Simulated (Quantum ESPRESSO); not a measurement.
## SnO2 (Cassiterite): deformation potentials from strained cells

Wanted: volume and shear deformation potentials of SnO2 (Cassiterite), with elastic constants from the same runs.

Main program and level: Quantum ESPRESSO 7.5; DFT LDA, scalar-relativistic, plane waves, PseudoDojo norm-conserving pseudopotentials.

### 1. The starting structure

It takes space group P4_2/mnm (No. 136, tetragonal). Conventional cell: a = 4.738 Å, b = 4.738 Å, c = 3.187 Å, α = 90.00°, β = 90.00°, γ = 90.00°. Nearest to Sn lie 6 O at 2.05 to 2.06 Å. Nearest to O lie 3 Sn at 2.05 to 2.06 Å. Farther neighbours and most contacts between anions are not listed.

### 2. Ground state

The self-consistent density of the unstrained cell, on which its band runs build.

scf.in

```
 &control
    calculation='scf',
    prefix='x',
    outdir='./tmp',
    pseudo_dir='./pseudo',
    tprnfor=.true.,
    tstress=.true.,
 /
 &system
    ibrav=0,
    nat=6,
    ntyp=2,
    ecutwfc=84.0,
    occupations='fixed',
    nbnd=28,
 /
 &electrons
    conv_thr=1.0d-12,
    mixing_beta=0.7,
    electron_maxstep=100,
 /
ATOMIC_SPECIES
 Sn    118.7100  Sn.upf
 O      15.9990  O.upf
CELL_PARAMETERS angstrom
     4.738000000    0.000000000    0.000000000
     0.000000000    4.738000000    0.000000000
     0.000000000    0.000000000    3.186500000
ATOMIC_POSITIONS crystal
 Sn     0.000000000   0.000000000   0.000000000
 Sn     0.500000000   0.500000000   0.500000000
 O      0.307100000   0.307100000   0.000000000
 O      0.192900000   0.807100000   0.500000000
 O      0.692900000   0.692900000   0.000000000
 O      0.807100000   0.192900000   0.500000000
K_POINTS automatic
 6 6 8 0 0 0
```

Started as:

```
$ OMP_NUM_THREADS=1 mpirun -n 4 pw.x -nk 4 -in scf.in > scf.out
```

Output:

```text
Program PWSCF v.7.5

     This program is part of the open-source Quantum ESPRESSO suite
     for quantum simulation of materials; please cite
         "P. Giannozzi et al., J. Phys.:Condens. Matter 21 395502 (2009);
         "P. Giannozzi et al., J. Phys.:Condens. Matter 29 465901 (2017);
         "P. Giannozzi et al., J. Chem. Phys. 152 154105 (2020);
     in publications or presentations arising from this work. More details at

     Message from routine setup:
[...]
Total force =     0.011474     Total SCF correction =     0.000000

     Computing stress (Cartesian axis) and pressure

          total   stress  (Ry/bohr**3)                   (kbar)     P=       -2.58
  -0.00004994   0.00000000   0.00000000           -7.35        0.00        0.00
   0.00000000  -0.00004994   0.00000000            0.00       -7.35        0.00
   0.00000000   0.00000000   0.00004735            0.00        0.00        6.97

     Writing all to output data dir ./tmp/x.save/ :
     XML data file, charge density, pseudopotentials, collected wavefunctions

   JOB DONE.
[key lines of the parts left out:]
!    total energy              =    -446.48968144 Ry
convergence has been achieved in  14 iterations
```

The job ended after 57 s (4 MPI ranks of Intel Xeon at 2.70GHz, shared host; peak memory 0.13 GiB).

This step gave:

```yaml
free_energy: -6074.8016 eV
energy_per_atom: -1012.4669 eV
volume_per_atom: 11.92 Å³
pressure: -0.2577 GPa
gap_on_the_ground_state_mesh: 1.126 eV
```

At this level the gap is 1.13 eV on the k-mesh of the self-consistent run, which can miss the band edges.

### 3. Effective masses

Central differences along 13 directions give the curvature at each extremum. Two step lengths are used, which the caption names.

bands.in

```
 &control
  verbosity = 'high'
    calculation='bands',
    prefix='x',
    outdir='./tmp',
    pseudo_dir='./pseudo',
 /
 &system
  nbnd = 38
    ibrav=0,
    nat=6,
    ntyp=2,
    ecutwfc=84.0,
    occupations='fixed',
 /
 &electrons
  diago_full_acc = .true.
  diago_thr_init = 1.0d-9
    conv_thr=1.0d-12,
    mixing_beta=0.7,
    electron_maxstep=100,
 /
ATOMIC_SPECIES
 Sn    118.7100  Sn.upf
 O      15.9990  O.upf
CELL_PARAMETERS angstrom
     4.738000000    0.000000000    0.000000000
     0.000000000    4.738000000    0.000000000
     0.000000000    0.000000000    3.186500000
ATOMIC_POSITIONS crystal
 Sn     0.000000000   0.000000000   0.000000000
 Sn     0.500000000   0.500000000   0.500000000
 O      0.307100000   0.307100000   0.000000000
 O      0.192900000   0.807100000   0.500000000
 O      0.692900000   0.692900000   0.000000000
 O      0.807100000   0.192900000   0.500000000
K_POINTS crystal
 106
   0.000000000  0.000000000  0.000000000 1
   0.006032609  0.000000000  0.000000000 1
   0.000000000  0.006032609  0.000000000 1
   0.000000000  0.000000000  0.004057178 1
   0.004265699  0.004265699  0.000000000 1
   0.004265699 -0.004265699  0.000000000 1
   0.004265699  0.000000000  0.002868858 1
   0.004265699  0.000000000 -0.002868858 1
      [... 98 more points cut here ...]
```

Started as:

```
$ OMP_NUM_THREADS=1 mpirun -n 4 pw.x -nk 4 -in bands.in > bands.out
```

Output:

```text
[banner, memory and clock lines left out]
Program PWSCF v.7.5

     Atomic positions and unit cell read from directory:
     ./tmp/x.save/

     Message from routine setup:
     using ibrav=0 with symmetry is DISCOURAGED, use correct ibrav instead

     G-vector sticks info

     bravais-lattice index     =            0
     lattice parameter (alat)  =       8.9535  a.u.
     unit-cell volume          =     482.7259 (a.u.)^3
     number of atoms/cell      =            6
     number of atomic types    =            2
     number of electrons       =        52.00
[...]
k = 0.0000 0.0060 0.0000 (  6273 PWs)   bands (ev):

[...]
21.2585  21.2588  21.7277  21.8055  24.3634  26.0542

          k = 0.0000 0.0000 0.0060 (  6265 PWs)   bands (ev):

[...]
21.2588  21.2588  21.7277  21.8052  24.3637  26.0520

     [... levels at further points cut ...]
          k = 0.0131-0.0131-0.0131 (  6267 PWs)   bands (ev):

[...]
5.2618   5.3604   6.2497   7.3111   7.4236   8.1341   8.1350   8.6423
     8.6512   9.4195  10.5655  15.2911  15.5659  15.5661  19.5175  19.7683
    21.2563  21.2573  21.7271  21.8047  24.3573  26.0459

     XML data file, pseudopotentials, collected wavefunctions
```

Run time: 61 s. Hardware: 4 MPI ranks; peak memory 0.09 GiB.

Numbers from this step:

```
gap                             : 1.126 eV
least direct gap at the extrema : 1.126 eV
```

Principal masses from central differences at 0.008 and 0.03 1/Å; none where several bands meet, where no mass tensor could be fitted or where the gap at the point is too small for a parabola; 0.04 and 0.08 1/Å away from Γ, extrapolated to zero step, since the plane-wave count jumps with k. Band extrema:

```tsv
band	point	k1	k2	k3	valleys in the zone	degeneracy	E - E_VBM (eV)	direct gap there (eV)	m1 (m_e)	m2 (m_e)	m3 (m_e)	DOS mass of one valley (m_e)	conductivity mass (m_e)	non-parabolicity (1/eV)
conduction	Γ	0	0	0	1	1	1.126	1.126	0.18	0.203	0.203	0.195	0.195	-
valence	Γ	0	0	0	1	1	0	1.126	1.26	1.26	1.75	1.41	1.39	-
```

The refined gap is 1.126 eV, within a few meV of the value on the ground-state mesh.

### 4. Ground state of the strained cell: uniform, +1 %

Uniform scaling of the cell gives the volume potentials and the stiffness against it.

The cell differs from the one that the last finished run ended in (a 4.738 → 4.785 Å, b 4.738 → 4.785 Å, c 3.187 → 3.218 Å).

relax.in

```
 &control
    calculation='relax',
    prefix='x',
    outdir='./tmp',
    pseudo_dir='./pseudo',
    tprnfor=.true.,
    tstress=.true.,
    forc_conv_thr=1.5d-04,
    etot_conv_thr=1.0d-06,
    nstep=40,
 /
 &system
    ibrav=0,
    nat=6,
    ntyp=2,
    ecutwfc=84.0,
    occupations='fixed',
    nbnd=28,
 /
 &electrons
    conv_thr=1.0d-10,
    mixing_beta=0.7,
    electron_maxstep=100,
 /
 &ions
 /
ATOMIC_SPECIES
 Sn    118.7100  Sn.upf
 O      15.9990  O.upf
CELL_PARAMETERS angstrom
     4.785380000    0.000000000    0.000000000
     0.000000000    4.785380000    0.000000000
     0.000000000    0.000000000    3.218365000
ATOMIC_POSITIONS crystal
 Sn     0.000000000   0.000000000   0.000000000
 Sn     0.500000000   0.500000000   0.500000000
 O      0.307100000   0.307100000   0.000000000
 O      0.192900000   0.807100000   0.500000000
 O      0.692900000   0.692900000   0.000000000
 O      0.807100000   0.192900000   0.500000000
K_POINTS automatic
 6 6 8 0 0 0
```

Started as:

```
$ OMP_NUM_THREADS=1 mpirun -n 4 pw.x -nk 4 -in relax.in > relax.out
```

Output:

```text
[banner, memory and clock lines left out]
Program PWSCF v.7.5

     Message from routine setup:
     using ibrav=0 with symmetry is DISCOURAGED, use correct ibrav instead

     G-vector sticks info

     bravais-lattice index     =            0
     lattice parameter (alat)  =       9.0431  a.u.
     unit-cell volume          =     497.3530 (a.u.)^3
     number of atoms/cell      =            6
     number of atomic types    =            2
     number of electrons       =        52.00
[...]
bfgs converged in   4 scf cycles and   3 bfgs steps
     (criteria: energy <  1.0E-06 Ry, force <  1.5E-04 Ry/Bohr)

     End of BFGS Geometry Optimization

     Final energy             =    -446.4864441335 Ry

     File ./tmp/x.bfgs deleted, as requested
Begin final coordinates

ATOMIC_POSITIONS (crystal)
[...]
O                0.6931195363        0.6931195363        0.0000000000
O                0.8068804637        0.1931195363        0.5000000000
End final coordinates

     XML data file, charge density, pseudopotentials, collected wavefunctions
[key lines of the parts left out:]
!    total energy              =    -446.48644413 Ry
convergence has been achieved in   5 iterations
```

It took 3.1 min on 4 MPI ranks; peak memory 0.15 GiB.

No atom moved by 0.005 Å in the relaxation.

### 5. Strained cell: uniform, +1 %

The levels at the band extrema in this cell.

bands.in

```
 &control
  verbosity = 'high'
    calculation='bands',
    prefix='x',
    outdir='./tmp',
    pseudo_dir='./pseudo',
 /
 &system
  nbnd = 34
    ibrav=0,
    nat=6,
    ntyp=2,
    ecutwfc=84.0,
    occupations='fixed',
 /
 &electrons
  diago_full_acc = .true.
  diago_thr_init = 1.0d-9
    conv_thr=1.0d-10,
    mixing_beta=0.7,
    electron_maxstep=100,
 /
 ATOMIC_SPECIES
 Sn    118.7100  Sn.upf
 O      15.9990  O.upf
CELL_PARAMETERS angstrom
     4.785380000    0.000000000    0.000000000
     0.000000000    4.785380000    0.000000000
     0.000000000    0.000000000    3.218365000
ATOMIC_POSITIONS crystal
 Sn     0.000000000   0.000000000   0.000000000
 Sn     0.500000000   0.500000000   0.500000000
 O      0.306880464   0.306880464   0.000000000
 O      0.193119536   0.806880464   0.500000000
 O      0.693119536   0.693119536   0.000000000
 O      0.806880464   0.193119536   0.500000000
K_POINTS crystal
 2
   0.000000000  0.000000000  0.000000000 1
   0.000000000  0.000000000  0.000000000 1
```

Started as:

```
$ OMP_NUM_THREADS=1 mpirun -n 4 pw.x -nk 4 -in bands.in > bands.out
```

Output:

```text
[banner, memory and clock lines left out]
Program PWSCF v.7.5

     Atomic positions and unit cell read from directory:
     ./tmp/x.save/

     Message from routine setup:
     using ibrav=0 with symmetry is DISCOURAGED, use correct ibrav instead

     Message from routine divide_et_impera:
     suboptimal parallelization: some nodes have no k-points

     G-vector sticks info

     bravais-lattice index     =            0
     lattice parameter (alat)  =       9.0431  a.u.
     unit-cell volume          =     497.3530 (a.u.)^3
     number of atoms/cell      =            6
[...]
End of band structure calculation

          k = 0.0000 0.0000 0.0000 (  6489 PWs)   bands (ev):

   -12.0103 -11.3484 -11.0902 -11.0777 -11.0777 -10.9701 -10.9403 -10.8599
   -10.8591 -10.8591  -9.6116  -7.7106  -7.7106  -6.1040   0.7966   4.9074
     4.9074   5.0073   5.9118   6.9113   6.9419   7.6683   7.6683   8.2222
[...]
20.4647  20.4647

          k = 0.0000 0.0000 0.0000 (  6489 PWs)   bands (ev):

[...]
4.9074   5.0073   5.9118   6.9113   6.9419   7.6683   7.6683   8.2222
     8.2222   8.9721   9.7502  14.5756  14.9368  14.9368  18.9388  18.9959
    20.4647  20.4647

     XML data file, pseudopotentials, collected wavefunctions
```

The job ended after 5 s (4 MPI ranks; peak memory 0.15 GiB; 18 s of CPU time).

From the highest filled level of the list; bands 1 to 26 are filled. Levels at the listed points:

```tsv
k1	k2	k3	band 24 (eV)	band 25 (eV)	band 26 (eV)	band 27 (eV)	band 28 (eV)	band 29 (eV)
0	0	0	-0.75	-0.75	0	0.7781	5.604	5.965
0	0	0	-0.75	-0.75	0	0.7781	5.604	5.965
```

### 6. Ground state of the strained cell: uniform, -1 %

The same strain reversed: the difference of the two runs gives the linear term.

The cell differs from the one that the last finished run ended in (a 4.785 → 4.691 Å, b 4.785 → 4.691 Å, c 3.218 → 3.155 Å).

relax.in, as its differences from that of step 4:

```diff
@@ -30,5 +30,5 @@
 CELL_PARAMETERS angstrom
-     4.785380000    0.000000000    0.000000000
-     0.000000000    4.785380000    0.000000000
-     0.000000000    0.000000000    3.218365000
+     4.690620000    0.000000000    0.000000000
+     0.000000000    4.690620000    0.000000000
+     0.000000000    0.000000000    3.154635000
 ATOMIC_POSITIONS crystal
```

Started as:

```
$ OMP_NUM_THREADS=1 mpirun -n 4 pw.x -nk 4 -in relax.in > relax.out
```

Output:

```text
[banner, memory and clock lines left out]
Program PWSCF v.7.5

     Message from routine setup:
     using ibrav=0 with symmetry is DISCOURAGED, use correct ibrav instead

     G-vector sticks info

     bravais-lattice index     =            0
     lattice parameter (alat)  =       8.8640  a.u.
     unit-cell volume          =     468.3885 (a.u.)^3
     number of atoms/cell      =            6
     number of atomic types    =            2
     number of electrons       =        52.00
[...]
bfgs converged in   4 scf cycles and   3 bfgs steps
     (criteria: energy <  1.0E-06 Ry, force <  1.5E-04 Ry/Bohr)

     End of BFGS Geometry Optimization

     Final energy             =    -446.4870501599 Ry

     File ./tmp/x.bfgs deleted, as requested
Begin final coordinates

ATOMIC_POSITIONS (crystal)
[...]
O                0.6945238155        0.6945238155        0.0000000000
O                0.8054761845        0.1945238155        0.5000000000
End final coordinates

     XML data file, charge density, pseudopotentials, collected wavefunctions
[key lines of the parts left out:]
!    total energy              =    -446.48705016 Ry
convergence has been achieved in   3 iterations
```

Wall time 3 min (4 MPI ranks); peak memory 0.15 GiB; 12 min of CPU time.

The steps of the relaxation:

```tsv
step	energy less that of the first step (eV)	largest force (eV/Å)
1	0.0000	0.2757
2	-0.0046	0.1302
3	-0.0059	0.0009
4	-0.0059	0.0004
```

The atoms that moved most (Å):

```tsv
atom	dx	dy	dz	length
O5	0.008	0.008	0.000	0.011
O4	0.008	-0.008	0.000	0.011
O6	-0.008	0.008	0.000	0.011
O3	-0.008	-0.008	0.000	0.011
```

Final coordinates:

```xyz
6
Lattice="4.6906 0.0000 0.0000 0.0000 4.6906 0.0000 0.0000 0.0000 3.1546" Properties=species:S:1:pos:R:3 pbc="T T T"
Sn    0.0000    0.0000    0.0000
Sn    2.3453    2.3453    1.5773
O     1.4329    1.4329    0.0000
O     0.9124    3.7782    1.5773
O     3.2577    3.2577    0.0000
O     3.7782    0.9124    1.5773
```

The relaxation ends 1.0 meV an atom lower, with a largest force of 4.1e-4 eV/Å.

### 7. Strained cell: uniform, -1 %

bands.in

```
 &control
  verbosity = 'high'
    calculation='bands',
    prefix='x',
    outdir='./tmp',
    pseudo_dir='./pseudo',
 /
 &system
  nbnd = 34
    ibrav=0,
    nat=6,
    ntyp=2,
    ecutwfc=84.0,
    occupations='fixed',
 /
 &electrons
  diago_full_acc = .true.
  diago_thr_init = 1.0d-9
    conv_thr=1.0d-10,
    mixing_beta=0.7,
    electron_maxstep=100,
 /
 ATOMIC_SPECIES
 Sn    118.7100  Sn.upf
 O      15.9990  O.upf
CELL_PARAMETERS angstrom
     4.690620000    0.000000000    0.000000000
     0.000000000    4.690620000    0.000000000
     0.000000000    0.000000000    3.154635000
ATOMIC_POSITIONS crystal
 Sn     0.000000000   0.000000000   0.000000000
 Sn     0.500000000   0.500000000   0.500000000
 O      0.305476184   0.305476184   0.000000000
 O      0.194523816   0.805476184   0.500000000
 O      0.694523816   0.694523816   0.000000000
 O      0.805476184   0.194523816   0.500000000
K_POINTS crystal
 2
   0.000000000  0.000000000  0.000000000 1
   0.000000000  0.000000000  0.000000000 1
```

Started as:

```
$ OMP_NUM_THREADS=1 mpirun -n 4 pw.x -nk 4 -in bands.in > bands.out
```

Output:

```text
[banner, memory and clock lines left out]
Program PWSCF v.7.5

     Atomic positions and unit cell read from directory:
     ./tmp/x.save/

     Message from routine setup:
     using ibrav=0 with symmetry is DISCOURAGED, use correct ibrav instead

     Message from routine divide_et_impera:
     suboptimal parallelization: some nodes have no k-points

     G-vector sticks info

     bravais-lattice index     =            0
     lattice parameter (alat)  =       8.8640  a.u.
     unit-cell volume          =     468.3885 (a.u.)^3
     number of atoms/cell      =            6
[...]
End of band structure calculation

          k = 0.0000 0.0000 0.0000 (  6101 PWs)   bands (ev):

   -11.2203 -10.4160 -10.0741 -10.0577 -10.0577  -9.9643  -9.8951  -9.7944
    -9.7944  -9.7887  -9.0236  -6.9903  -6.9903  -4.9989   1.4832   5.5946
     5.5946   5.7601   6.5801   7.8213   7.9658   8.6226   8.6226   9.0941
[...]
22.1706  22.1706

          k = 0.0000 0.0000 0.0000 (  6101 PWs)   bands (ev):

[...]
5.5946   5.7601   6.5801   7.8213   7.9658   8.6226   8.6226   9.0941
     9.0941   9.8956  11.3476  16.0985  16.1836  16.1836  20.0996  20.3997
    22.1706  22.1706

     XML data file, pseudopotentials, collected wavefunctions
```

The job ended after 5.4 s (4 MPI ranks; peak memory 0.15 GiB).

From the highest filled level of the list; bands 1 to 26 are filled. Levels at the listed points:

```tsv
k1	k2	k3	band 24 (eV)	band 25 (eV)	band 26 (eV)	band 27 (eV)	band 28 (eV)	band 29 (eV)
0	0	0	-0.8015	-0.8015	0	1.452	6.203	6.288
0	0	0	-0.8015	-0.8015	0	1.452	6.203	6.288
```

### 8. Ground state of the strained cell: along z, +1 %

A stretch along z gives the potentials and stresses for that axis.

The cell differs from the one that the last finished run ended in (a 4.691 → 4.738 Å, b 4.691 → 4.738 Å, c 3.155 → 3.218 Å).

relax.in, as its differences from that of step 6:

```diff
@@ -30,5 +30,5 @@
 CELL_PARAMETERS angstrom
-     4.690620000    0.000000000    0.000000000
-     0.000000000    4.690620000    0.000000000
-     0.000000000    0.000000000    3.154635000
+     4.738000000    0.000000000    0.000000000
+     0.000000000    4.738000000    0.000000000
+     0.000000000    0.000000000    3.218365000
 ATOMIC_POSITIONS crystal
```

Started as:

```
$ OMP_NUM_THREADS=1 mpirun -n 4 pw.x -nk 4 -in relax.in > relax.out
```

Output:

```text
[banner, memory and clock lines left out]
Program PWSCF v.7.5

     Message from routine setup:
     using ibrav=0 with symmetry is DISCOURAGED, use correct ibrav instead

     G-vector sticks info

     bravais-lattice index     =            0
     lattice parameter (alat)  =       8.9535  a.u.
     unit-cell volume          =     487.5532 (a.u.)^3
     number of atoms/cell      =            6
     number of atomic types    =            2
     number of electrons       =        52.00
[...]
bfgs converged in   4 scf cycles and   3 bfgs steps
     (criteria: energy <  1.0E-06 Ry, force <  1.5E-04 Ry/Bohr)

     End of BFGS Geometry Optimization

     Final energy             =    -446.4892304646 Ry

     File ./tmp/x.bfgs deleted, as requested
Begin final coordinates

ATOMIC_POSITIONS (crystal)
[...]
O                0.6934096316        0.6934096316       -0.0000000000
O                0.8065903684        0.1934096316        0.5000000000
End final coordinates

     XML data file, charge density, pseudopotentials, collected wavefunctions
[key lines of the parts left out:]
!    total energy              =    -446.48923046 Ry
convergence has been achieved in   5 iterations
```

It took 2.8 min on 4 MPI ranks; peak memory 0.15 GiB; 11 min of CPU time.

No atom moved by 0.005 Å in the relaxation.

[end of part 1 of 2]

[Launcher and loader lines and one remark on files are left out of these logs.]

[Logs are printed without paths, hosts, clocks, repeated set-up lines and the standing remarks that a program may print on its own settings, such as how far it seeks lower states.]

[Hosts, paths, dates, database ids (printed as entryN), source tags and the programs' standing remarks are cut or masked in the printed files.]
